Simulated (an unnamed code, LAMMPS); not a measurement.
## Site preference of S in place of O in amorphous 65GeO2-35La2O3 (mol %) (96 atoms)

Aim: make S in place of O at several sites of amorphous 65GeO2-35La2O3 (mol %) (96 atoms), relax each, and compare their energies.

Calculated with the unnamed code; Kohn-Sham DFT, PBE, PAW (set soft_2), plane waves.

**1. The structure**

The cell holds 96 atoms: 17 Ge, 18 La and 61 O. Its edges and angles: a = 11.594 Å, b = 11.594 Å, c = 11.594 Å, α = 90.0°, β = 90.0°, γ = 90.0°. 96 atoms (17 Ge, 18 Nd, 61 O) placed at random at 5.25 g/cm³, melted at 5000 K for 10 ps at fixed volume with the Morse and Coulomb pair potential with partial charges (Pedone, Malavasi, Menziani, Cormack and Segre, J. Phys. Chem. B 110, 11780 (2006)). Quenched from 5000 K to 300 K at 20 K/ps and fixed volume, held 10 ps at zero pressure, then minimised at fixed cell. Then Nd was replaced by La and the cell scaled by 1.016 (the potential has no terms for the new elements, so the cell is a start for a DFT relaxation).

What the set-up can't give: The quench rate of 20 K/ps is orders of magnitude faster than experiment, which tends to freeze in extra defects. The network of bonds at the start is that of the classical potential that made the cell, and needn't be the one that DFT or experiment would give. Only the Γ point is sampled, in a cell whose shortest periodic width is 12 Å. No spin–orbit coupling is included, so levels derived from the heavy atoms are approximate.

**2. Single point at the start**

A single point comes first, to see the forces before anything moves.

input.yaml reads:

```yaml
crystal:
  lattice:
    - [11.59409, 0.0, 0.0]
    - [0.0, 11.59409, 0.0]
    - [0.0, 0.0, 11.59409]
  atoms:
    - { symbol: Ge, position: [0.54096, 0.94011, 0.67935] }
    - { symbol: Ge, position: [0.56937, 0.84975, 0.1381] }
    - { symbol: Ge, position: [0.84146, 0.46032, 0.70917] }
    - { symbol: Ge, position: [0.00351, 0.58537, 0.28462] }
    - { symbol: Ge, position: [0.58868, 0.36765, 0.15443] }
    - { symbol: Ge, position: [0.99874, 0.13806, 0.18834] }
    - { symbol: Ge, position: [0.70996, 0.54359, 0.94531] }
    - { symbol: Ge, position: [0.19561, 0.38043, 0.4988] }
    - { symbol: Ge, position: [0.17706, 0.96445, 0.03072] }
    - { symbol: Ge, position: [0.5062, 0.72662, 0.87426] }
    - { symbol: Ge, position: [0.02512, 0.55047, 0.87401] }
    - { symbol: Ge, position: [0.97154, 0.19471, 0.73368] }
    - { symbol: Ge, position: [0.81573, 0.07105, 0.96033] }
    - { symbol: Ge, position: [0.55462, 0.18923, 0.51363] }
    - { symbol: Ge, position: [0.14342, 0.88936, 0.73835] }
    - { symbol: Ge, position: [0.44953, 0.61635, 0.28673] }
    - { symbol: Ge, position: [0.24293, 0.45597, 0.2187] }
    - { symbol: La, position: [0.85154, 0.33043, 0.43477] }
    - { symbol: La, position: [0.12417, 0.07937, 0.4726] }
    - { symbol: La, position: [0.86737, 0.38882, 0.11362] }
    - { symbol: La, position: [0.16132, 0.82151, 0.31256] }
    - { symbol: La, position: [0.82695, 0.9882, 0.50209] }
    - { symbol: La, position: [0.87271, 0.76853, 0.06086] }
    - { symbol: La, position: [0.32645, 0.15658, 0.69632] }
    - { symbol: La, position: [0.00176, 0.71424, 0.57514] }
    - { symbol: La, position: [0.23696, 0.66672, 0.01057] }
    - { symbol: La, position: [0.6439, 0.64449, 0.55421] }
    - { symbol: La, position: [0.3372, 0.16009, 0.24203] }
    - { symbol: La, position: [0.47293, 0.10498, 0.96912] }
    - { symbol: La, position: [0.46385, 0.9118, 0.39532] }
    - { symbol: La, position: [0.68785, 0.10359, 0.24263] }
    - { symbol: La, position: [0.79882, 0.8393, 0.76942] }
    - { symbol: La, position: [0.50831, 0.41155, 0.78022] }
    - { symbol: La, position: [0.19202, 0.2893, 0.95969] }
    - { symbol: La, position: [0.34578, 0.65765, 0.58632] }
    - { symbol: O, position: [0.90525, 0.13782, 0.31615] }
    - { symbol: O, position: [0.49514, 0.05884, 0.5707] }
    - { symbol: O, position: [0.90409, 0.32604, 0.70294] }
    - { symbol: O, position: [0.27481, 0.07974, 0.03697] }
    - { symbol: O, position: [0.96182, 0.55857, 0.73356] }
    - { symbol: O, position: [0.51933, 0.81322, 0.00279] }
    - { symbol: O, position: [0.98922, 0.71831, 0.21699] }
    - { symbol: O, position: [0.92368, 0.45737, 0.93228] }
    - { symbol: O, position: [0.04845, 0.36289, 0.48085] }
    - { symbol: O, position: [0.70923, 0.31454, 0.23222] }
    - { symbol: O, position: [0.85202, 0.92799, 0.93936] }
    - { symbol: O, position: [0.89261, 0.14019, 0.85075] }
    - { symbol: O, position: [0.5641, 0.5961, 0.92882] }
    - { symbol: O, position: [0.35904, 0.71032, 0.86342] }
    - { symbol: O, position: [0.03677, 0.68096, 0.94595] }
    - { symbol: O, position: [0.3241, 0.58167, 0.18854] }
    - { symbol: O, position: [0.66207, 0.96258, 0.38489] }
    - { symbol: O, position: [0.28019, 0.34267, 0.13421] }
    - { symbol: O, position: [0.52006, 0.48433, 0.21789] }
    - { symbol: O, position: [0.24449, 0.48118, 0.59549] }
    - { symbol: O, position: [0.78592, 0.49099, 0.57338] }
    - { symbol: O, position: [0.89894, 0.48253, 0.2972] }
    - { symbol: O, position: [0.07001, 0.63008, 0.41002] }
    - { symbol: O, position: [0.33289, 0.72204, 0.37316] }
    - { symbol: O, position: [0.10583, 0.51443, 0.19512] }
    - { symbol: O, position: [0.05635, 0.01525, 0.10727] }
    - { symbol: O, position: [0.21925, 0.84334, 0.10947] }
    - { symbol: O, position: [0.45179, 0.00887, 0.78629] }
    - { symbol: O, position: [0.48948, 0.83031, 0.57786] }
    - { symbol: O, position: [0.50667, 0.58917, 0.69234] }
    - { symbol: O, position: [0.25423, 0.41754, 0.36163] }
    - { symbol: O, position: [0.70229, 0.20067, 0.49029] }
    - { symbol: O, position: [0.52126, 0.74242, 0.23275] }
    - { symbol: O, position: [0.12773, 0.15574, 0.27801] }
    - { symbol: O, position: [0.50674, 0.58996, 0.42448] }
    - { symbol: O, position: [0.02677, 0.26384, 0.10096] }
    - { symbol: O, position: [0.6686, 0.08898, 0.95582] }
    - { symbol: O, position: [0.16528, 0.9237, 0.88554] }
    - { symbol: O, position: [0.20164, 5.0e-05, 0.65553] }
    - { symbol: O, position: [0.58341, 0.81465, 0.77964] }
    - { symbol: O, position: [0.50873, 0.28385, 0.62099] }
    - { symbol: O, position: [0.71452, 0.87384, 0.14082] }
    - { symbol: O, position: [0.15874, 0.49106, 0.91074] }
    [... 12 atom lines left out ...]
    - { symbol: O, position: [0.28202, 0.98455, 0.36153] }
    - { symbol: O, position: [0.80398, 0.76275, 0.57591] }
    - { symbol: O, position: [0.77795, 0.58392, 0.07993] }
    - { symbol: O, position: [0.02219, 0.89956, 0.44438] }
    - { symbol: O, position: [0.9621, 0.11727, 0.60498] }
    - { symbol: O, position: [0.18682, 0.76326, 0.66458] }
kpoints:
  mp_grid: { grid: [1, 1, 1] }
hamiltonian:
  xc: pbe
scf:
  occupations: { method: fixed }
output:
  forces: true
```

Launch:

```console
$ dft run input.yaml --threads 8 --pin off --max-ram 15872MiB --backend cpu --events-out ev --progress --plain --runs-dir out
```

Numbers of over 12 decimals in the logs are rounded to 6 here.

What it wrote:

```text
Engine: dft, aarch64-unknown-linux-gnu
Pseudopotentials: kind: paw
Pseudopotential: Ge, paw, valence charge 14, recommended cutoff 420 eV (normal), Ge.paw
Pseudopotential: La, paw, valence charge 11, recommended cutoff 420 eV (normal), La.paw
Pseudopotential: O, paw, valence charge 6, recommended cutoff 420 eV (normal), O.paw
[... 5 lines on functional and potentials left out ...]
Crystal: 96 atoms, lattice volume = 1558.511 Å³
Basis set: ecut = 420 eV, 30551 PW (Γ), exchange–correlation on 160×160×160 points (8 copies of the dense FFT grid, shifted against one another)
Bands: 497, of which v1, the nominal top of the filled ones, is band 401 counted from 1 (400 counted from 0)
Symmetry: 1 space group operations
Space group: P1 (ITA 1), of the structure as read, at distance tolerance 1.2e-4 Å
k-points: 1
[... 7 lines on functional and potentials left out ...]
Initial density: superposition of atomic densities (neutral atoms: chi_scale 0, normalization atom), corrected by the library's trained network
Initial wavefunctions: pseudopotential atomic-orbital guess
Functional: x = pbe(κ = 0.804, μ = 0.219515), c = pbe(β = 0.066725)
SCF iter   1: F=—  HF=-220210.984595 eV  |F-HF|=—  |Δ(HF+E_count)|=         —  Δρ=3.00e-3  dr2=1.47e-1  ethr=1.77e-3  ⟨swp⟩=4.0  Hψ=1631  notcnv=0  defer=92
preconditioner: auto → Resta (q_TF=auto, 2.442 Å⁻¹)  ε∞=3.8  [insulator: Δε(μ)=2.651 eV  Ē_g=15.423 eV  n_scr=388 (ndim 8)  ℏωp=26.0 eV  f_vac=0.127  ε∞_Penn≈3.8]
SCF iter   2: F=—  HF=-220210.981725 eV  |F-HF|=—  |Δ(HF+E_count)|=   2.87e-3  Δρ=1.56e-3  dr2=2.78e-2  ethr=1.83e-5  ⟨swp⟩=4.0  Hψ=944  notcnv=0  defer=94
SCF iter   3: F=—  HF=-220210.986326 eV  |F-HF|=—  |Δ(HF+E_count)|=   4.60e-3  Δρ=7.14e-4  dr2=8.28e-3  ethr=3.47e-6  ⟨swp⟩=3.0  Hψ=811  notcnv=0  defer=94
SCF iter   4: F=—  HF=-220210.988963 eV  |F-HF|=—  |Δ(HF+E_count)|=   2.64e-3  Δρ=2.21e-4  dr2=8.19e-4  ethr=1.03e-6  ⟨swp⟩=3.0  Hψ=652  notcnv=0  defer=94
SCF iter   5: F=—  HF=-220210.989126 eV  |F-HF|=—  |Δ(HF+E_count)|=   1.63e-4  Δρ=1.36e-4  dr2=2.78e-4  ethr=1.02e-7  ⟨swp⟩=2.0  Hψ=809  notcnv=0  defer=94
SCF iter   6: F=—  HF=-220210.989129 eV  |F-HF|=—  |Δ(HF+E_count)|=   3.37e-6  Δρ=3.94e-5  dr2=2.79e-5  ethr=3.47e-8  ⟨swp⟩=2.0  Hψ=651  notcnv=0  defer=94
SCF iter   7: F=—  HF=-220210.989622 eV  |F-HF|=—  |Δ(HF+E_count)|=   4.93e-4  Δρ=2.26e-5  dr2=7.95e-6  ethr=3.48e-9  ⟨swp⟩=2.0  Hψ=880  notcnv=0  defer=93
SCF iter   8: F=—  HF=-220210.989626 eV  |F-HF|=—  |Δ(HF+E_count)|=   3.92e-6  Δρ=7.96e-6  dr2=1.10e-6  ethr=9.91e-10  ⟨swp⟩=2.0  Hψ=705  notcnv=0  defer=93
SCF iter   9: F=—  HF=-220210.989627 eV  |F-HF|=—  |Δ(HF+E_count)|=   9.90e-7  Δρ=4.07e-6  dr2=2.81e-7  ethr=1.37e-10  ⟨swp⟩=2.0  Hψ=800  notcnv=0  defer=93
SCF iter  10: F=-220210.989627 eV  HF=-220210.989627 eV  |F-HF|=2.69e-8  |Δ(HF+E_count)|=   1.49e-7  Δρ=1.69e-6  dr2=4.96e-8  ethr=1.25e-11  ⟨swp⟩=4.0  Hψ=1685  notcnv=0
SCF 1 converged in 10 iterations: F = -220210.989627 eV  dr2 = 4.96e-8
  greatest PAW one-centre occupation: 0.999 electrons in one spin orbital (limit 2), on the Ge atom at site 6 (counted from 0), in its partial waves of l = 2
SCF converged after 10 iterations
Free energy (F): -220210.989627 eV
Harris-Foulkes:  -220210.989627 eV  (|F-HF|=2.69e-8)
Internal energy: -220210.989627 eV  (E = F + TS)
E sigma→0 (E₀):  -220210.989627 eV
Fermi energy:    6.783143 eV
--- Per-component energies (eV) ---
  E_band       = -4416.544212
  E_kinetic    = 16050.648103
  E_local      = -85969.701361  (includes V_loc(G=0)·N_el)
  E_nonlocal   = 11907.251267
  E_hartree    = 35963.678489
  E_xc         = -8285.196175
  E_vxc        = -9489.063311  (∫ρ·V_xc dr)
  E_paw        = -141604.241877  (= ΣΔE_a)
  E_vpaw       = -8843.174677  (= ΣTr[D̂ρ^β])
  E_aug_tail   = 0.154061  (compensation charges beyond the density's cutoff)
  E_ewald      = -48273.582133
  E_smearing   = -0.000000  (= −TS)
  E_closure    = 0.000000  (closes the sum)
  Σ components = -220210.989627   (vs F -220210.989627, Δ=0.00e0)
--- Forces (eV/Å), atoms counted from 1 ---
  atom   1  Ge     0.16845873     0.32231091     0.20882661
  atom   2  Ge     0.44822598    -0.41365009    -1.00886125
  atom   3  Ge     0.77791593     0.09784565     1.44021761
  atom   4  Ge     0.69825736     0.13003186     0.35128306
  atom   5  Ge    -0.19108079     1.30241226     0.20329972
  atom   6  Ge     0.88939278     0.68999119    -0.43313134
  atom   7  Ge     1.21670923     1.81288381     0.48193770
  atom   8  Ge    -1.01249706     0.33122111    -0.23281897
  atom   9  Ge    -0.41178563     0.52016341     0.19855577
  atom  10  Ge     0.73021851     0.28305796     0.86386924
  atom  11  Ge    -1.24831784    -0.71113735     0.96735832
  atom  12  Ge     0.23317816    -0.12406171     0.93000715
  atom  13  Ge     0.23005403     0.18731512    -0.18778260
  atom  14  Ge     0.07134265    -0.22048836    -0.06086584
[...]
atom  95  O     -0.50642540    -0.28911122    -0.76765640
  atom  96  O      0.40538538    -0.74199381    -0.10383888
  max |Σ_I F_I| component: 4.91e-5 eV/Å
```

Wall time 11 s (8 threads of Arm Neoverse V2, shared host); peak memory 2.4 GiB; 79 s of CPU time.

In the SCF lines HF is the Harris–Foulkes energy and dr2 the Hartree energy of the density residual, in eV; the loop may stop once dr2 is under the threshold and the program's other checks hold. Hψ counts applications of the Hamiltonian.

The r.m.s. force at the start is 0.66 eV/Å.

[end of part 1 of 4]

[Logs are printed without paths, hosts, clocks, repeated set-up lines and the standing remarks that a program may print on its own settings, such as how far it seeks lower states.]

[Hosts, paths, dates, database ids (printed as entryN), source tags and the programs' standing remarks are cut or masked in the printed files.]
